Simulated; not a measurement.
The system is HfZrS4 (model structure), space group P2/m.

```cif
data_structure
_symmetry_space_group_name_H-M 'P 1'
_symmetry_Int_Tables_number 1
_cell_length_a 6.8100
_cell_length_b 3.6710
_cell_length_c 6.3530
_cell_angle_alpha 90.000
_cell_angle_beta 90.333
_cell_angle_gamma 90.000
_cell_volume 158.82
loop_
_atom_site_label
_atom_site_type_symbol
_atom_site_fract_x
_atom_site_fract_y
_atom_site_fract_z
_atom_site_occupancy
Hf1 Hf 0.00000 0.00000 0.00000 1
Zr2 Zr 0.00000 0.50000 0.50000 1
S3 S 0.78779 0.50000 0.16307 1
S4 S 0.21221 0.50000 0.83693 1
S5 S 0.78737 0.00000 0.66753 1
S6 S 0.21263 0.00000 0.33247 1
```

Level of theory: DFT, PBE, plane-wave PAW, default files, scalar-relativistic, static field response by perturbation theory with local fields. Settings: cutoff 420 eV, 4×6×4 k-mesh, fixed occupations, dielectric , k spacing 0.3 Å⁻¹, paw, geometry relaxed.

What does the calculation give for the ε∞ with local fields?

The monoclinic system has no axis of order above two, so three different principal values are allowed. The principal values of the ε∞ with local fields are 3.33, 9.12 and 9.20.

ε∞ with local fields:

```
 3.33  0.00 -0.02
 0.00  9.12  0.00
-0.02  0.00  9.20
```

Run time: 3.8 min on 2 threads of Arm Neoverse V2, shared host (dielectric response, PBE, HfZrS4, 6 atoms, k-mesh 4×6×4, cutoff 420 eV).

[Logs are printed without paths, hosts, clocks, repeated set-up lines and the standing remarks that a program may print on its own settings, such as how far it seeks lower states.]

[Hosts, paths, dates, database ids (printed as entryN), source tags and the programs' standing remarks are cut or masked in the printed files.]
